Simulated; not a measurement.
# LiHg (Pm-3m): Grüneisen parameters, part 2 of 2

Wanted: mode Grüneisen parameters of LiHg (Pm-3m).

DFT PBEsol, scalar-relativistic, plane waves, PAW; PAW set soft_1.

So far, highest frequency on the path or at a solved wavevector (cm⁻¹): step 2 (response at finite wavevector) 323; step 4 (phonons at the other volume, volume ratio 0.97) 338.

The database entry behind the starting cell differs from later determinations by our own check (0.1 to 0.3 % short, probably kX units), so it need not match the best structure at ambient conditions.

### Step 5. Relaxing at another volume, volume ratio 1.03

The volume is scaled by 1.03 and held; symmetry leaves nothing to relax, so this is a single point. The modes can then be followed against volume.

Contents of input.yaml:

```yaml
crystal:
  lattice:
    - [3.2895679466, 0.0, 0.0]
    - [0.0, 3.2895679466, 0.0]
    - [0.0, 0.0, 3.2895679466]
  atoms:
    - { symbol: Li, position: [0.0, 0.0, 0.0] }
    - { symbol: Hg, position: [0.5, 0.5, 0.5] }
kpoints:
  mp_grid: { grid: [12, 12, 12] }
hamiltonian:
  xc: pbesol
  pseudopotentials: { kind: paw, paw: { folder: soft_1 }, xc_functional: pbe }
scf:
  occupations: { method: methfessel_paxton, width: 0.2 }
output:
  forces: true
  stress: true
  eigenvalues: true
```

Run with:

```console
> dft run input.yaml --threads 4 --pin off --max-ram 10240MiB --backend cpu --events-out ev --progress --plain --runs-dir out
```

Numbers of over 12 decimals in the logs are rounded to 6 here.

Output:

```text
[...]
Crystal: 2 atoms, lattice volume = 35.597 Å³
Basis set: ecut = 420 eV, 739 PW (Γ), exchange–correlation on 48×48×48 points (8 copies of the dense FFT grid, shifted against one another)
Bands: 16, of which v1, the nominal top of the filled ones, is band 12 counted from 1 (11 counted from 0)
Symmetry: 48 space group operations
[...]
k-points: 84 of 1728
[...]
--- Band table (eV; the first three rows and the last of 84) ---
  k-point 0: bands = [... 8 lower, 4.3376, 4.3376, 4.3376, 16.1957, 16.1957, 16.1957, 21.2865, 21.2865]
  k-point 1: bands = [... 8 lower, 4.3064, 4.3064, 4.3403, 15.4804, 16.3423, 16.3423, 21.2687, 21.7490]
  k-point 2: bands = [... 8 lower, 4.2228, 4.2228, 4.3477, 13.9946, 16.7713, 16.7713, 21.2175, 21.8910]
  k-point 83: bands = [... 8 lower, 4.8061, 4.8061, 12.0997, 13.4460, 13.4460, 13.4460, 16.2302, 16.2302]
[key lines of the parts left out:]
SCF converged after 7 iterations
Free energy (F): -13873.812694 eV
Fermi energy:    11.065350 eV
P = ⅓ Tr σ = -1.0972 GPa (-10.972 kbar)
```

The job ended after 0.73 s (4 threads of Arm Neoverse V2, shared host; peak memory 0.33 GiB).

Numbers from this step:

| Item | Value |
| --- | --- |
| pressure | -1.097 GPa |
| volume per atom | 17.80 Å³ |

The run ends at a pressure of -1.10 GPa.

### Step 6. Phonons at the other volume, volume ratio 1.03

The phonons are repeated at this volume on the same k and q meshes.

input.yaml: that of step 5 with these lines changed.

```diff
@@ -16,4 +16,11 @@
 output:
-  forces: true
-  stress: true
   eigenvalues: true
+phonons:
+  method: dfpt
+  qmesh: [4, 4, 4]
+  temperatures: { t_max: 1000, t_step: 50 }
+  qpath:
+    path:
+      - [[0.0, 0.0, 0.0], [0.0, 0.5, 0.0], [0.5, 0.5, 0.0], [0.0, 0.0, 0.0], [0.5, 0.5, 0.5], [0.0, 0.5, 0.0]]
+      - [[0.5, 0.5, 0.5], [0.5, 0.5, 0.0]]
+    npoints: 10
```

Output:

```text
[...]
Crystal: 2 atoms, lattice volume = 35.597 Å³
Basis set: ecut = 420 eV, 739 PW (Γ), exchange–correlation on 48×48×48 points (8 copies of the dense FFT grid, shifted against one another)
Bands: 16, of which v1, the nominal top of the filled ones, is band 12 counted from 1 (11 counted from 0)
Symmetry: 48 space group operations
k-points: 84 of 1728
[...]
k-point 83: bands = [... 8 lower, 4.8060, 4.8060, 12.0997, 13.4460, 13.4460, 13.4460, 16.2302, 16.2302]
[...]
ASR residual: 4.428e-6 → 0.000e0 eV/Å²; symmetrization residual: 8.156e-7 eV/Å²
  ASR residual per site (eV/Å²): 4.43e-6 3.55e-6
  Γ frequencies (cm⁻¹): 0.00 0.00 0.00 260.81 260.81 260.81
--- Phonons (arbitrary-q DFPT): 10 irreducible q on the 4×4×4 mesh ---
[...]
interpolated dispersion: 62 rows × 6 modes
[...]
[key lines of the parts left out:]
SCF converged after 9 iterations
Free energy (F): -13873.812694 eV
Fermi energy:    11.065331 eV
```

Run time: 2.9 min. Hardware: 4 threads; peak memory 1.3 GiB.

Numbers from this step:

```yaml
sum_rule_residual_before_enforcement: 4.43e-6 eV/Å²
highest_frequency_on_the_path_or_at_a_solved_wavevector: 309.3 cm⁻¹
mean_frequency: 166.7 cm⁻¹
debye_temperature_second_moment: 383 K
logarithmic_mean_frequency: 113.2 cm⁻¹
highest_optical_mode_at_the_zone_centre_no_lo_to_term: 260.8 cm⁻¹
lowest_optical_zone_centre_mode: 260.8 cm⁻¹
lowest_mode_on_the_q_mesh_acoustic_modes_at_gamma_apart: 25.26 cm⁻¹
zero_point_energy_per_atom: 30.99 meV
heat_capacity_at_300_k: 23.09 J/(mol atoms K)
vibrational_entropy_at_300_k: 41.15 J/(mol atoms K)
edges_of_the_widest_gap_between_branches_on_path_and_mesh: 61.6, 260.8 cm⁻¹
```

Frequencies (cm⁻¹) solved at each irreducible wavevector; negative means imaginary. Frequencies by wavevector, by row:

| q in reciprocal lattice units | star | mode 1 | mode 2 | mode 3 | mode 4 | mode 5 | mode 6 |
| --- | --- | --- | --- | --- | --- | --- | --- |
| 0 0 0 | 1 | 0 | 0 | 0 | 260.8 | 260.8 | 260.8 |
| 0 0 0.25 | 6 | 37.5 | 37.5 | 45.8 | 271.3 | 271.3 | 290.2 |
| 0 0 -0.5 | 3 | 49.9 | 49.9 | 61.6 | 282.1 | 282.1 | 297.7 |
| 0 0.25 0.25 | 12 | 25.3 | 45.5 | 56.4 | 272.4 | 280.9 | 293.2 |
| 0 0.25 -0.5 | 12 | 42.3 | 46.9 | 52.1 | 271 | 286.6 | 305.3 |
| 0 -0.5 -0.5 | 3 | 31.4 | 31.4 | 53.7 | 261.1 | 302.6 | 302.6 |
| 0.25 0.25 0.25 | 8 | 44.9 | 44.9 | 52.4 | 288.4 | 289.2 | 289.2 |
| 0.25 0.25 -0.5 | 12 | 41.9 | 45.9 | 53.4 | 275.3 | 293.2 | 309.3 |
| 0.25 -0.5 -0.5 | 6 | 51 | 51 | 52.1 | 285 | 305.7 | 305.7 |
| -0.5 -0.5 -0.5 | 1 | 57 | 57 | 57 | 305 | 305 | 305 |

The highest optical mode at the zone centre (no LO-TO term) is 260.8 cm⁻¹, -14.3 cm⁻¹ against the base run.

### Step 7. Grüneisen parameters

The Grüneisen parameter of a mode is minus the logarithmic change of its frequency with volume, −d ln ω / d ln V; weighted by heat capacity it gives the expansion.

Numbers from this step:

| Property | Result |
| --- | --- |
| bulk modulus | 40.6 GPa |

Phonon branches along the path, in cm⁻¹:

| point | branch 1 | branch 2 | branch 3 | branch 4 | branch 5 | branch 6 |
| --- | --- | --- | --- | --- | --- | --- |
| Γ | 0 | 0 | 0 | 275 | 275 | 275 |
| halfway | 40 | 40 | 50 | 285 | 285 | 306 |
| X | 53 | 53 | 67 | 296 | 296 | 312 |
| halfway | 45 | 52 | 55 | 285 | 301 | 320 |
| M | 36 | 36 | 56 | 275 | 317 | 317 |
| halfway | 28 | 48 | 60 | 286 | 295 | 308 |
| Γ | 0 | 0 | 0 | 275 | 275 | 275 |
| halfway | 48 | 48 | 55 | 302 | 304 | 304 |
| R | 62 | 62 | 62 | 321 | 321 | 321 |
| halfway | 44 | 50 | 57 | 289 | 308 | 323 |
| X | 53 | 53 | 67 | 296 | 296 | 312 |
| jump to R | 62 | 62 | 62 | 321 | 321 | 321 |
| halfway | 55 | 55 | 56 | 299 | 320 | 320 |
| M | 36 | 36 | 56 | 275 | 317 | 317 |

The same for volume x 0.97:

| point | branch 1 | branch 2 | branch 3 | branch 4 | branch 5 | branch 6 |
| --- | --- | --- | --- | --- | --- | --- |
| Γ | 0 | 0 | 0 | 290 | 290 | 290 |
| X | 56 | 56 | 72 | 311 | 311 | 327 |
| M | 41 | 41 | 59 | 290 | 332 | 332 |
| Γ | 0 | 0 | 0 | 290 | 290 | 290 |
| R | 67 | 67 | 67 | 337 | 337 | 337 |
| X | 56 | 56 | 72 | 311 | 311 | 327 |
| R | 67 | 67 | 67 | 337 | 337 | 337 |
| M | 41 | 41 | 59 | 290 | 332 | 332 |

The same for volume x 1.03:

| point | branch 1 | branch 2 | branch 3 | branch 4 | branch 5 | branch 6 |
| --- | --- | --- | --- | --- | --- | --- |
| Γ | 0 | 0 | 0 | 261 | 261 | 261 |
| X | 50 | 50 | 62 | 282 | 282 | 298 |
| M | 32 | 32 | 54 | 261 | 303 | 303 |
| Γ | 0 | 0 | 0 | 261 | 261 | 261 |
| R | 57 | 57 | 57 | 305 | 305 | 305 |
| X | 50 | 50 | 62 | 282 | 282 | 298 |
| R | 57 | 57 | 57 | 305 | 305 | 305 |
| M | 32 | 32 | 54 | 261 | 303 | 303 |

The first set of phonon branches as a text plot (rows in cm⁻¹):

```
    331 |
    317 |     ***************            ************************
    303 |   **  * ****    *****      *******      ********  **
    289 | ****** ***      *******   ***             *****     *
    275 |***        ******      ****                           **
    261 |
    247 |
    233 |
    218 |
    204 |
    190 |
    176 |
    162 |
    148 |
    134 |
    120 |
    106 |
     92 |
     78 |
     63 |     ******   *   ****        *   **********  ******
     49 |   *********** ********    *** *****     ********   ****
     35 |  **        ********  **    ***                       **
     21 | **                 ***** **
      7 |*                       ***
         Γ      X      M          Γ            R        X|R     M
```

Mode Grueneisen parameter -dln(w)/dln(V), modes matched by rank; at Γ the acoustic branches take the value of a neighbouring point of the path. The mode Grüneisen parameters at the labelled points ():

| point | branch 1 | branch 2 | branch 3 | branch 4 | branch 5 | branch 6 |
| --- | --- | --- | --- | --- | --- | --- |
| Γ | 1.62 | 1.62 | 2.63 | 1.79 | 1.79 | 1.79 |
| halfway | 1.73 | 1.73 | 2.68 | 1.68 | 1.68 | 1.72 |
| X | 1.83 | 1.83 | 2.60 | 1.62 | 1.62 | 1.57 |
| halfway | 2.04 | 3.16 | 1.64 | 1.69 | 1.62 | 1.58 |
| M | 4.23 | 4.23 | 1.62 | 1.74 | 1.55 | 1.55 |
| halfway | 3.28 | 1.84 | 2.03 | 1.66 | 1.66 | 1.60 |
| Γ | 2.06 | 1.67 | 2.30 | 1.79 | 1.79 | 1.79 |
| halfway | 2.12 | 2.12 | 1.89 | 1.53 | 1.62 | 1.62 |
| R | 2.79 | 2.79 | 2.79 | 1.66 | 1.66 | 1.66 |
| halfway | 1.99 | 3.10 | 2.02 | 1.63 | 1.64 | 1.49 |
| X | 1.83 | 1.83 | 2.60 | 1.62 | 1.62 | 1.57 |
| jump to R | 2.79 | 2.79 | 2.79 | 1.66 | 1.66 | 1.66 |
| halfway | 2.62 | 2.68 | 2.32 | 1.61 | 1.56 | 1.56 |
| M | 4.23 | 4.23 | 1.62 | 1.74 | 1.55 | 1.55 |

The mode Grüneisen parameters as a text plot (rows in , shown from 1.5 to 4.2 only):

```
   4.17 |              *
   4.06 |                 *                                     *
   3.95 |             *
   3.84 |
   3.72 |            *  *  **
   3.61 |
   3.50 |             *                                        *
   3.39 |           *
   3.27 |                    *
   3.16 |                                            *
   3.05 |                                           *         *
   2.94 |          *
   2.82 |         *  *   *                   ****  *  **  *
   2.71 |   **                *             **  ***     *  * *
   2.60 |***  ****                         *     **      * ***
   2.49 |                                   *               *
   2.37 |           *          *           *      **         *
   2.26 |                 *     ***      **        *
   2.15 |                      **  **   ***
   2.04 |                  ****  ** ****            *
   1.92 |                     *    * ** *            **
   1.81 |*** ***** *       *** *****   *               ***    *
   1.70 | ****    **********************      ***    ***  *   ***
   1.59 |*    *****************      *********  ********** ******
         Γ      X      M          Γ            R        X|R     M
```

(dS/dlnV)/C_V. Table of thermodynamic Grueneisen parameter by temperature:

| temperature (K) | thermodynamic Grueneisen parameter |
| --- | --- |
| 50 | 2.31 |
| 100 | 2.17 |
| 150 | 2.07 |
| 200 | 2.03 |
| 250 | 2.01 |
| 300 | 1.99 |
| 350 | 1.99 |
| 400 | 1.98 |
| 450 | 1.98 |
| 500 | 1.98 |
| 550 | 1.97 |
| 600 | 1.97 |
| 650 | 1.97 |
| 700 | 1.97 |
| 750 | 1.97 |
| 800 | 1.97 |
| 850 | 1.97 |
| 900 | 1.97 |
| 950 | 1.97 |
| 1000 | 1.97 |

Gamma C_V/(B V) at the static volume. Volume expansion against temperature:

| temperature (K) | volume expansion (1e-6/K) |
| --- | --- |
| 50 | 58.5 |
| 100 | 77.5 |
| 150 | 91.8 |
| 200 | 100 |
| 250 | 105 |
| 300 | 108 |
| 350 | 110 |
| 400 | 111 |
| 450 | 112 |
| 500 | 113 |
| 550 | 114 |
| 600 | 114 |
| 650 | 114 |
| 700 | 114 |
| 750 | 115 |
| 800 | 115 |
| 850 | 115 |
| 900 | 115 |
| 950 | 115 |
| 1000 | 115 |

### Step 8. Results

* bulk modulus: 40.6 GPa
* thermodynamic Grüneisen parameter at 300 K: 1.994
* volume expansion at 300 K, estimated: 108.1 × 10⁻⁶ K⁻¹

What this shows: By this estimate the volume grows by 108 × 10⁻⁶ per kelvin at 300 K. The highest optical mode at Γ goes from 290 to 261 cm⁻¹ as the cell grows, a Grüneisen parameter of 1.78. Mode parameters on the path run from 1.5 to 4.3, with a median of 1.7. Branches are matched by rank, so values near crossings are rough. The expansion is the Grüneisen estimate at the static volume, with the static bulk modulus. With no gap, or one that is small against the smearing, the frequencies hang on the k mesh and the smearing, most of all near Kohn anomalies. The phonon runs are without spin polarisation, although the cell has an odd electron count. Spin-orbit coupling is left out, which can matter for the heavy elements here. The PAW files were made for PBE and serve the other functionals too.

[Logs are printed without paths, hosts, clocks, repeated set-up lines and the standing remarks that a program may print on its own settings, such as how far it seeks lower states.]

[Hosts, paths, dates, database ids (printed as entryN), source tags and the programs' standing remarks are cut or masked in the printed files.]
